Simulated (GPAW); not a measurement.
## RbCl: optical spectrum from first principles

Aim: the dielectric function of RbCl, and the optical constants that follow from it. The cell comes from an older database entry, whose edges can differ from later determinations, mostly by under a per cent.

Calculated with GPAW 26.7.0; DFT, PBE, plane-wave PAW (GPAW data sets), scalar-relativistic, RPA, optical limit.

The database entry behind the starting cell differs from later determinations by our own check (about 0.5 % short), so it need not match the best structure at ambient conditions.

### 1. The structure

It takes space group Fm-3m (No. 225, cubic). Conventional cell: a = 6.548 Å, b = 6.548 Å, c = 6.548 Å, α = 90.00°, β = 90.00°, γ = 90.00°. Nearest to Rb lie 6 Cl at 3.27 Å. Nearest to Cl lie 6 Rb at 3.27 Å. Farther neighbours and most contacts between anions are not listed.

Structure file:

```cif
data_structure
_symmetry_space_group_name_H-M 'Fm-3m'
_symmetry_Int_Tables_number 225
_cell_length_a 6.5480
_cell_length_b 6.5480
_cell_length_c 6.5480
_cell_angle_alpha 90.000
_cell_angle_beta 90.000
_cell_angle_gamma 90.000
_cell_volume 280.75
loop_
_atom_site_label
_atom_site_type_symbol
_atom_site_symmetry_multiplicity
_atom_site_Wyckoff_symbol
_atom_site_fract_x
_atom_site_fract_y
_atom_site_fract_z
_atom_site_occupancy
Rb1 Rb 4 a 0.00000 0.00000 0.00000 1
Cl1 Cl 4 b 0.50000 0.00000 0.00000 1
```

### 2. Dielectric function, RPA

Local fields let the induced charge screen the field inside the cell, which as a rule lowers ε, most along directions where the density is uneven.

Input file df.py:

```python
from gpaw.response.df import DielectricFunction

df = DielectricFunction('full.gpw', frequencies={'type': 'nonlinear', 'domega0': 0.03, 'omega2': 8},
                        ecut=50,
                        eta=0.15,
                        nbands=41,
                        txt='df.txt')
for direction in ['x', 'z']:
    df.get_dielectric_function(xc='RPA', direction=direction, filename=f'df_{direction}.csv')
```

On the command line:

```sh
$ OMP_NUM_THREADS=1 python df.py
```

Numbers of over 12 decimals in the logs are rounded to 6 here.

The log of the run:

```text
Using integrator: PointIntegrator
NonLinearFrequencyDescriptor(from 0.000 to 59.487 eV, 487 points)
Nonperiodic BCs:  [False False False]
Using integrator: PointIntegrator
NonLinearFrequencyDescriptor(from 0.000 to 59.487 eV, 487 points)
Nonperiodic BCs:  [False False False]

Calculating chi0 body with:
    Ground state adapter containing:
    Number of spins: 1
    Number of kpoints: 729
    Number of irreducible kpoints: 35
    Number of completely occupied states: 8
    Number of partially occupied states: 8

    Linear response parametrization:
    q_c: [0.0, 0.0, 0.0]
    Number of frequency points: 487
    Planewave cutoff: 50.0
    Number of bands: 41
    Number of planewaves: 59
    Broadening (eta): 0.15

Integrating chi0 body.

Symmetries of q_c:
    Direct symmetries (Uq -> q): 48
    Indirect symmetries (TUq -> q): 0
In total 48 allowed symmetries.

35 groups of equivalent kpoints. 95.198903% reduction.

Integral kind: spectral function

Calculating chi0 optical extensions with:
    Ground state adapter containing:
    Number of spins: 1
    Number of kpoints: 729
    Number of irreducible kpoints: 35
    Number of completely occupied states: 8
    Number of partially occupied states: 8

    Linear response parametrization:
    Number of frequency points: 487
    Planewave cutoff: 50.0
    Number of bands: 41
    Number of planewaves: 59
    Broadening (eta): 0.15
Integrating chi0 head and wings.

Symmetries of q_c:
    Direct symmetries (Uq -> q): 48
    Indirect symmetries (TUq -> q): 0
In total 48 allowed symmetries.

35 groups of equivalent kpoints. 95.198903% reduction.

Integral kind: spectral function wings
```

The job ended after 10 s (1 thread of Arm Neoverse V1, shared host; peak memory 0.28 GiB).

Numbers from this step:

- electronic dielectric constant ε∞, mean over x, y and z (by symmetry where fewer were run): 2.195
- main peak of Im epsilon, first axis: 10.71 eV

Some rows of df_x.csv (energy; Re and Im without local fields; Re and Im with them):

```text
0.000000, 2.598839, -0.000000, 2.195121, -0.000000
0.429336, 2.601947, 0.002181, 2.197341, 0.001558
0.878195, 2.611962, 0.004545, 2.204499, 0.003249
1.347938, 2.630282, 0.007217, 2.217602, 0.005165
1.840057, 2.658984, 0.010389, 2.238161, 0.007449
2.356191, 2.701271, 0.014380, 2.268522, 0.010341
2.898142, 2.762363, 0.019786, 2.312555, 0.014299
3.467895, 2.851549, 0.027894, 2.377265, 0.020337
4.067647, 2.988053, 0.042313, 2.477572, 0.031411
4.699832, 3.226794, 0.082249, 2.658353, 0.064306
5.367152, 3.601852, 0.485082, 2.938783, 0.424938
6.072622, 3.749852, 0.911517, 2.938413, 0.761916
6.819608, 3.831496, 1.643612, 2.951286, 1.130711
7.611886, 3.303244, 2.592005, 2.735334, 1.679032
8.453705, 1.745667, 2.004159, 1.440669, 1.642174
9.349861, 3.203760, 1.911074, 2.326683, 0.995617
10.305790, 1.177237, 3.029821, 1.616243, 2.026541
11.327680, 0.061506, 1.456285, 0.351372, 1.864682
12.422601, 1.266848, 0.923547, 0.867579, 0.725587
13.598673, 1.658102, 1.156700, 1.207712, 0.686962
```

Values under the direct gap are tails of Lorentzian lines. The Im ε, E ∥ x or z by photon energy; read off at these points:

| photon energy (eV) | Im ε, E ∥ x or z |
| --- | --- |
| 0.00 | 0 |
| 0.50 | 0.00182 |
| 1.00 | 0.00373 |
| 1.50 | 0.00583 |
| 2.00 | 0.00828 |
| 2.50 | 0.0113 |
| 3.00 | 0.0152 |
| 3.50 | 0.0208 |
| 4.00 | 0.0297 |
| 4.50 | 0.0483 |
| 5.00 | 0.135 |
| 5.50 | 0.442 |
| 6.00 | 0.701 |
| 6.50 | 0.803 |
| 7.00 | 1.30 |
| 7.50 | 1.61 |
| 7.91 | 2.22 |
| 8.00 | 2.18 |
| 8.50 | 1.56 |
| 9.00 | 0.820 |
| 9.50 | 1.20 |
| 10.00 | 2.13 |
| 10.10 | 2.27 |
| 10.50 | 2.09 |
| 10.74 | 2.40 |
| 11.00 | 1.97 |
| 11.50 | 1.35 |
| 12.00 | 0.883 |
| 12.50 | 0.728 |
| 13.00 | 0.680 |
| 13.50 | 0.644 |

Table of Re ε, E ∥ x or z by photon energy:

photon energy (eV), Re ε, E ∥ x or z and a bar:
```
      0.0       2.20 ####################
      0.5       2.20 ####################
      1.0       2.21 ####################
      1.5       2.22 ####################
      2.0       2.25 #####################
      2.5       2.28 #####################
      3.0       2.32 #####################
      3.5       2.38 ######################
      4.0       2.46 #######################
      4.5       2.59 ########################
      5.0       2.80 ##########################
      5.5       2.81 ##########################
      6.0       3.02 #############################
      6.5       3.15 ##############################
      7.0       2.86 ###########################
      7.5       2.83 ###########################
      8.0       2.12 ###################
      8.5       1.39 ############
      9.0       1.84 ################
      9.5       2.44 #######################
     10.0       2.24 #####################
     10.5       1.72 ###############
     11.0       0.89 ######
     11.5       0.28 
     12.0       0.62 ####
     12.5       0.91 #######
     13.0       1.01 ########
     13.5       1.17 #########
```

The reflectivity at normal incidence, E ∥ x or z by photon energy; read off at these points:

| photon energy (eV) | reflectivity at normal incidence, E ∥ x or z (%) |
| --- | --- |
| 0.00 | 3.77 |
| 0.50 | 3.78 |
| 1.00 | 3.82 |
| 1.50 | 3.89 |
| 2.00 | 3.99 |
| 2.50 | 4.12 |
| 3.00 | 4.31 |
| 3.50 | 4.56 |
| 4.00 | 4.92 |
| 4.50 | 5.45 |
| 5.00 | 6.36 |
| 5.50 | 6.68 |
| 6.00 | 7.91 |
| 6.50 | 8.58 |
| 7.00 | 8.92 |
| 7.50 | 9.92 |
| 7.91 | 11.8 |
| 8.00 | 11.4 |
| 8.50 | 7.88 |
| 9.00 | 4.12 |
| 9.50 | 7.33 |
| 10.00 | 11.2 |
| 10.10 | 11.9 |
| 10.50 | 10.9 |
| 10.81 | 14.0 |
| 11.00 | 12.3 |
| 11.33 | 15.5 |
| 11.50 | 13.3 |
| 12.00 | 6.04 |
| 12.50 | 3.06 |
| 13.00 | 2.46 |
| 13.50 | 2.12 |

Values under the direct gap are tails of Lorentzian lines. Table of Im ε, E ∥ x or z by photon energy; read off at these points:

| photon energy (eV) | without local fields | with local fields |
| --- | --- | --- |
| 0.00 | 0 | 0 |
| 0.50 | 0.00255 | 0.00182 |
| 1.00 | 0.00521 | 0.00373 |
| 1.50 | 0.00815 | 0.00583 |
| 2.00 | 0.0115 | 0.00828 |
| 2.50 | 0.0157 | 0.0113 |
| 3.00 | 0.0210 | 0.0152 |
| 3.50 | 0.0285 | 0.0208 |
| 4.00 | 0.0402 | 0.0297 |
| 4.50 | 0.0632 | 0.0483 |
| 5.00 | 0.162 | 0.135 |
| 5.50 | 0.501 | 0.442 |
| 6.00 | 0.841 | 0.701 |
| 6.50 | 1.17 | 0.803 |
| 7.00 | 1.94 | 1.30 |
| 7.50 | 2.49 | 1.61 |
| 7.91 | 3.10 | 2.22 |
| 8.00 | 2.92 | 2.18 |
| 8.50 | 1.92 | 1.56 |
| 9.00 | 1.30 | 0.820 |
| 9.50 | 2.36 | 1.20 |
| 10.00 | 3.70 | 2.13 |
| 10.50 | 3.23 | 2.09 |
| 10.74 | 2.74 | 2.40 |
| 11.00 | 2.10 | 1.97 |
| 11.50 | 1.10 | 1.35 |
| 12.00 | 0.881 | 0.883 |
| 12.50 | 0.977 | 0.728 |
| 13.00 | 0.922 | 0.680 |
| 13.50 | 1.07 | 0.644 |
| 13.69 | 1.20 | 0.736 |

The loss function −Im 1/ε at q → 0, E ∥ x or z has structure finer than the step of the table below, so its rows give means over 0.5 eV, whole bins alone (the curve runs from 0 to 14.0 eV). Peaks (eV: height): 8.58: 0.373, 11.63: 0.776.

Values under the direct gap are tails of Lorentzian lines. Table of loss function −Im 1/ε at q → 0, E ∥ x or z by energy loss; means over each step:

energy loss (eV), loss function −Im 1/ε at q → 0, E ∥ x or z and a bar:
```
      0.5      0.000 
      1.0      0.001 
      1.5      0.001 
      2.0      0.002 
      2.5      0.002 
      3.0      0.003 
      3.5      0.004 
      4.0      0.005 
      4.5      0.007 
      5.0      0.018 #
      5.5      0.047 ##
      6.0      0.069 ###
      6.5      0.086 ####
      7.0      0.125 #####
      7.5      0.150 ######
      8.0      0.232 #########
      8.5      0.341 ##############
      9.0      0.216 #########
      9.5      0.162 #######
     10.0      0.229 #########
     10.5      0.298 ############
     11.0      0.409 #################
     11.5      0.668 ###########################
     12.0      0.735 ##############################
     12.5      0.555 #######################
     13.0      0.452 ##################
     13.5      0.377 ###############
```

Optical constants at common wavelengths, from n + ik = √ε:

| wavelength (nm) | n | k | R (%) | 1/α |
| --- | --- | --- | --- | --- |
| 1550 | 1.48 | 0.001 | 3.8 | 124 µm |
| 1064 | 1.49 | 0.001 | 3.8 | 57 µm |
| 800 | 1.49 | 0.002 | 3.9 | 31 µm |
| 633 | 1.50 | 0.003 | 4.0 | 19 µm |
| 405 | 1.53 | 0.005 | 4.3 | 6.2 µm |
| 308 | 1.57 | 0.010 | 4.9 | 2.5 µm |
| 193 | 1.76 | 0.200 | 8.0 | 77 nm |

Below the direct gap, k and the depth come from the tails of the Lorentzian lines, not from transitions.

Rows near the edge hang on the gap, which this functional as a rule makes too small, and phonon-assisted absorption is left out.

### 3. Summary of results

```yaml
electronic_dielectric_constant_eps_infinity_mean_over_x_y_and_z_by_symmetry_where_fewer_were_run_rpa: 2.20
main_peak_of_im_epsilon_first_axis: 10.7 eV
```

At this level (PBE, RPA) RbCl has ε∞ = 2.20 and n = 1.48 at 1550 nm, and Im ε peaks at 10.7 eV. Local fields change the static value along x from 2.60 to 2.20 (-16 %). Distinct maxima of Im ε, read by a parabola through the highest points, lie at 7.93 eV (2.2), 10.12 eV (2.3), 10.71 eV (2.4) and 11.19 eV (2.1). Excitons and phonon-assisted transitions are missing; PBE gaps are as a rule too small, which pulls the onset down and ε∞ up. The sum runs over mesh points, so small or evenly spaced maxima can still be ripples of the mesh.

[Machine, clock and banner lines and Python warnings are left out of the logs.]

[Logs are printed without paths, hosts, clocks, repeated set-up lines and the standing remarks that a program may print on its own settings, such as how far it seeks lower states.]

[Hosts, paths, dates, database ids (printed as entryN), source tags and the programs' standing remarks are cut or masked in the printed files.]
